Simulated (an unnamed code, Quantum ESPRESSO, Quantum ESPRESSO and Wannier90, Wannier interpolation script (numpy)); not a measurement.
**Spin Hall response of VIr**

Wanted: a Wannier model of VIr with spin–orbit coupling and its spin Hall conductivity.

Method: PBE, plane waves, spinors with spin–orbit coupling; Wannier interpolation, in Quantum ESPRESSO and Wannier90.

## 1. Set-up

Symmetry: P4/mmm, No. 123, tetragonal system. The conventional cell has a = 2.770 Å, b = 2.770 Å, c = 3.651 Å, α = 90.00°, β = 90.00°, γ = 90.00°. V has 8 Ir at 2.68 Å and 4 V at 2.77 Å nearest. Ir has 8 V at 2.68 Å and 4 Ir at 2.77 Å nearest. Farther neighbours are not listed.

The cell is taken from the Crystallography Open Database. 

## 2. SCF on spinors

Without spin–orbit coupling the spin Hall conductivity of a non-magnetic crystal vanishes, so the run uses two-component states. It also sets the energy scale for the windows of the Wannier step.

Contents of scf.in:

```
&control
  calculation = 'scf', prefix = 'w', outdir = './tmp', pseudo_dir = './pseudo'
/
&system
  ibrav = 0, nat = 2, ntyp = 2
  ecutwfc = 71
  occupations = 'smearing', smearing = 'fd', degauss = 0.003675
  nbnd = 55
  noncolin = .true., lspinorb = .true.
/
&electrons
  conv_thr = 1e-09, mixing_beta = 0.2, mixing_mode = 'plain', electron_maxstep = 100
/
CELL_PARAMETERS angstrom
 2.76973726 0.00000000 0.00000000
 0.00000000 2.76973726 0.00000000
 0.00000000 0.00000000 3.65100000
ATOMIC_SPECIES
 V 1.0 V.upf
 Ir 1.0 Ir.upf
ATOMIC_POSITIONS crystal
 V 0.50000000 0.50000000 0.50000000
 Ir 0.00000000 0.00000000 0.00000000
K_POINTS automatic
 6 6 4 0 0 0
```

The run is started by

```console
$ OMP_NUM_THREADS=1 mpirun -n 2 pw.x -nk 2 -in scf.in > scf.out
```

Log:

```text
[excerpt: banner, timings and solver notes left out]
Program PWSCF v.7.5 starts
     bravais-lattice index     =            0
     lattice parameter (alat)  =       5.2340  a.u.
     unit-cell volume          =     189.0103 (a.u.)^3
     number of atoms/cell      =            2
     number of atomic types    =            2
     number of electrons       =        30.00
     number of Kohn-Sham states=           55
     kinetic-energy cutoff     =      71.0000  Ry
     charge density cutoff     =     284.0000  Ry
     scf convergence threshold =      1.0E-09
     mixing beta               =       0.2000
     number of iterations used =            8  plain     mixing
     Exchange-correlation= PBE
                           (   1   4   3   4   0   0   0)
     Non magnetic calculation with spin-orbit
     celldm(1)=   5.234045  celldm(2)=   0.000000  celldm(3)=   0.000000
     celldm(4)=   0.000000  celldm(5)=   0.000000  celldm(6)=   0.000000
     crystal axes: (cart. coord. in units of alat)
               a(1) = (   1.000000   0.000000   0.000000 )
               a(2) = (   0.000000   1.000000   0.000000 )
               a(3) = (   0.000000   0.000000   1.318176 )
     reciprocal axes: (cart. coord. in units 2 pi/alat)
               b(1) = (  1.000000  0.000000  0.000000 )
               b(2) = (  0.000000  1.000000  0.000000 )
               b(3) = (  0.000000  0.000000  0.758624 )
     PseudoPot. # 1 for V  read from file:
     ./pseudo/V.upf
     Pseudo is Norm-conserving + core correction, Zval = 13.0
     Generated using ONCVPSP code by D. R. Hamann
     PseudoPot. # 2 for Ir read from file:
     ./pseudo/Ir.upf
     Pseudo is Norm-conserving + core correction, Zval = 17.0
     Generated using ONCVPSP code by D. R. Hamann
     atomic species   valence    mass     pseudopotential
     V                13.00     1.00000     V ( 1.00)
     Ir               17.00     1.00000     Ir( 1.00)
     16 Sym. Ops., with inversion, found
   Cartesian axes
     site n.     atom                  positions (alat units)
         1        V      tau(   1) = (   0.5000000   0.5000000   0.6590878  )
         2        Ir     tau(   2) = (   0.0000000   0.0000000   0.0000000  )
     number of k points=    30  Fermi-Dirac smearing, width (Ry)=  0.0037
                       cart. coord. in units 2pi/alat
        k(    1) = (   0.0000000   0.0000000   0.0000000), wk =   0.0069444
        k(    2) = (   0.0000000   0.0000000   0.1896561), wk =   0.0138889
[... cut ...]
   -24.4008 -24.4008 -17.7717 -17.7717 -16.9817 -16.9817 -16.9211 -16.9211
    14.6909  14.6909  15.5827  15.5827  16.0705  16.0705  16.1878  16.1878
    22.6232  22.6232  22.6384  22.6384  22.8967  22.8967  23.5341  23.5341
    23.6895  23.6895  23.8119  23.8119  24.0161  24.0161  24.1491  24.1491
    30.3692  30.3692  33.1920  33.1920  34.1077  34.1077  34.1200  34.1200
    34.2056  34.2056  35.4968  35.4968  42.3563  42.3563  43.8136
          k =-0.5000-0.5000 0.1897 (  1924 PWs)   bands (ev):
   -71.0309 -71.0309 -43.2600 -43.2600 -37.9481 -37.9481 -24.5881 -24.5881
   -24.4057 -24.4057 -17.7820 -17.7820 -16.9873 -16.9873 -16.9324 -16.9324
    15.1093  15.1093  16.1133  16.1133  16.5540  16.5540  16.8100  16.8100
    20.4364  20.4364  21.0269  21.0269  22.1810  22.1810  22.6418  22.6418
    23.0500  23.0500  23.8185  23.8185  26.5465  26.5465  27.3410  27.3410
    30.0171  30.0171  32.2943  32.2943  32.5614  32.5614  33.3331  33.3331
    33.4474  33.4474  34.7650  34.7650  44.0204  44.0204  44.2307
          k =-0.5000-0.5000-0.3793 (  1896 PWs)   bands (ev):
   -71.0308 -71.0308 -43.2590 -43.2590 -37.9486 -37.9486 -24.5832 -24.5832
   -24.4107 -24.4107 -17.7922 -17.7922 -16.9929 -16.9929 -16.9437 -16.9437
    15.5993  15.5993  16.6972  16.6972  17.1188  17.1188  18.4262  18.4262
    19.2686  19.2686  19.6295  19.6295  20.2791  20.2791  22.2769  22.2769
    22.7785  22.7785  23.8225  23.8225  28.8231  28.8231  29.5331  29.5331
    30.2123  30.2123  31.4479  31.4479  31.5747  31.5747  31.7229  31.7229
    31.8667  31.8667  34.7292  34.7292  44.9751  45.0279  45.0288
     the Fermi energy is    21.1250 ev
!    total energy              =    -378.38998446 Ry
     estimated scf accuracy    <          3.2E-10 Ry
     smearing contrib. (-TS)   =      -0.00161048 Ry
     internal energy E=F+TS    =    -378.38837398 Ry
     The total energy is F=E-TS. E is the sum of the following terms:
     one-electron contribution =     -82.96992125 Ry
     hartree contribution      =      59.24488714 Ry
     xc contribution           =     -66.70971071 Ry
     ewald contribution        =    -287.95362915 Ry
     convergence has been achieved in  11 iterations
     XML data file, charge density, pseudopotentials, collected wavefunctions
     Called by init_run:
     Called by electrons:
     Called by c_bands:
     Called by *egterg:
     Called by h_psi:
                                        0.00s GPU  (     673 calls)
     General routines
     Parallel routines
=------------------------------------------------------------------------------=
   JOB DONE.
=------------------------------------------------------------------------------=
=------------------------------------------------------------------------------=
   JOB DONE.
=------------------------------------------------------------------------------=
```

It took 62 s on 2 MPI ranks of Arm Neoverse V1, shared host; 2.1 min of CPU time.

Numbers from this step:

| Quantity | Value |
| --- | --- |
| Fermi energy | 21.12 eV |

The run, held to time reversal, converged; its Fermi energy lies at 21.12 eV on this program's zero.

## 3. Reference path

A path that lies mostly off the mesh serves as the test of the interpolation.

Contents of bands.in:

```
&control
  calculation = 'bands', prefix = 'w', outdir = './tmp', pseudo_dir = './pseudo', verbosity = 'low'
/
&system
  ibrav = 0, nat = 2, ntyp = 2
  ecutwfc = 71
  occupations = 'smearing', smearing = 'fd', degauss = 0.003675
  nbnd = 55
  noncolin = .true., lspinorb = .true.
/
&electrons
  conv_thr = 1e-09, mixing_beta = 0.2, mixing_mode = 'plain', electron_maxstep = 100, diago_full_acc = .true.
/
CELL_PARAMETERS angstrom
 2.76973726 0.00000000 0.00000000
 0.00000000 2.76973726 0.00000000
 0.00000000 0.00000000 3.65100000
ATOMIC_SPECIES
 V 1.0 V.upf
 Ir 1.0 Ir.upf
ATOMIC_POSITIONS crystal
 V 0.50000000 0.50000000 0.50000000
 Ir 0.00000000 0.00000000 0.00000000
K_POINTS crystal_b
6
 0.00000000 0.00000000 0.00000000 10
 0.00000000 0.50000000 0.00000000 10
 0.50000000 0.50000000 0.00000000 10
 0.00000000 0.00000000 0.00000000 10
 0.00000000 0.00000000 0.50000000 10
 0.00000000 0.50000000 0.50000000 10
```

The run is started by

```console
$ OMP_NUM_THREADS=1 mpirun -n 2 pw.x -nk 2 -in bands.in > bands.out
```

Log:

```text
[excerpt: banner, timings and solver notes left out]
[banner, memory and clock lines left out]
     bravais-lattice index     =            0
     lattice parameter (alat)  =       5.2340  a.u.
     unit-cell volume          =     189.0103 (a.u.)^3
     number of atoms/cell      =            2
     number of atomic types    =            2
     number of electrons       =        30.00
     number of Kohn-Sham states=           55
     kinetic-energy cutoff     =      71.0000  Ry
     charge density cutoff     =     284.0000  Ry
     Exchange-correlation= PBE
[...]
-71.0477 -71.0477 -43.2985 -43.2985 -37.9023 -37.9023 -24.5392 -24.5392
   -24.2537 -24.2537 -17.7099 -17.7099 -16.9801 -16.9801 -16.7319 -16.7319
    14.9239  14.9239  15.2367  15.2367  18.1477  18.1477  18.5790  18.5790
    19.1352  19.1352  20.7179  20.7179  20.7966  20.7966  21.6229  21.6229
    22.6194  22.6194  23.4700  23.4700  23.5170  23.5170  23.7094  23.7094
    28.0311  28.0311  31.1581  31.1581  35.9256  35.9256  36.1596  36.1596
    40.8161  40.8161  41.2528  41.2528  41.9765  41.9765  43.9290
     XML data file, pseudopotentials, collected wavefunctions
                                        0.00s GPU  (    1123 calls)
                                        0.00s GPU  (    1123 calls)
```

The job ended after 80 s (2 MPI ranks).

## 4. Non-self-consistent run

This interface needs every point of a uniform mesh, without symmetry, and many empty states for the outer window.

Contents of nscf.in:

```
&control
  calculation = 'nscf', prefix = 'w', outdir = './tmp', pseudo_dir = './pseudo', verbosity = 'low'
/
&system
  ibrav = 0, nat = 2, ntyp = 2
  ecutwfc = 71
  occupations = 'smearing', smearing = 'fd', degauss = 0.003675
  nbnd = 90
  noncolin = .true., lspinorb = .true.
  nosym = .true., noinv = .true.
/
&electrons
  conv_thr = 1e-09, mixing_beta = 0.2, mixing_mode = 'plain', electron_maxstep = 100, diago_full_acc = .true.
/
CELL_PARAMETERS angstrom
 2.76973726 0.00000000 0.00000000
 0.00000000 2.76973726 0.00000000
 0.00000000 0.00000000 3.65100000
ATOMIC_SPECIES
 V 1.0 V.upf
 Ir 1.0 Ir.upf
ATOMIC_POSITIONS crystal
 V 0.50000000 0.50000000 0.50000000
 Ir 0.00000000 0.00000000 0.00000000
K_POINTS crystal
100
 0.0000000000 0.0000000000 0.0000000000 0.01000000
 0.0000000000 0.0000000000 0.2500000000 0.01000000
 0.0000000000 0.0000000000 0.5000000000 0.01000000
 ... (the rest of the uniform mesh)
```

The run is started by

```console
$ OMP_NUM_THREADS=1 mpirun -n 2 pw.x -nk 2 -in nscf.in > nscf.out
```

Log:

```text
[excerpt: banner, timings and solver notes left out]
[banner, memory and clock lines left out]
     bravais-lattice index     =            0
     lattice parameter (alat)  =       5.2340  a.u.
     unit-cell volume          =     189.0103 (a.u.)^3
     number of atoms/cell      =            2
     number of atomic types    =            2
     number of electrons       =        30.00
     number of Kohn-Sham states=           90
     kinetic-energy cutoff     =      71.0000  Ry
     charge density cutoff     =     284.0000  Ry
     Exchange-correlation= PBE
[...]
Error in routine cdiaghg (230):
     S matrix not positive definite
 %%%%%%%%%%%%%%%%%%%%%%%%%%%%%%%%%%%%%%%%%%%%%%%%%%%%%%%%%%%%%%%%%%%%%%%%%%%%%%
     stopping ...
MPI_ABORT was invoked on rank 0 in communicator MPI_COMM_WORLD
  Errorcode: 230
NOTE: invoking MPI_ABORT causes Open MPI to kill all MPI processes.
You may or may not see output from other processes, depending on
exactly when Open MPI kills them.
"abort". This may have caused other processes in the application to be
terminated by signals sent by prterun (as reported here).
"abort". This may have caused other processes in the application to be
terminated by signals sent by prterun (as reported here).
```

Wall time 63 s (2 MPI ranks).

The run ended with an error.

The Davidson solver's overlap matrix lost its positive definiteness, a known stop of this solver when many empty states are asked for; the log doesn't name the cause.

## 5. Outcome

| Item | Value |
| --- | --- |
| Hall conductivities | none obtained |

**Reading.** No Hall value is taken from this chain: it ended before the sums over the zone.

[Logs and program files are shortened in this print: banners, set-up blocks, solver, clock and traceback lines can be left out without a mark of their own.]

[Logs are printed without paths, hosts, clocks, repeated set-up lines and the standing remarks that a program may print on its own settings, such as how far it seeks lower states.]

[Hosts, paths, dates, database ids (printed as entryN), source tags and the programs' standing remarks are cut or masked in the printed files.]

[Where a cell is said to come from a database of computed structures, the database is the Materials Project.]

[Lattice constants of own cells that a recipe calls measured were typed without a cited source.]
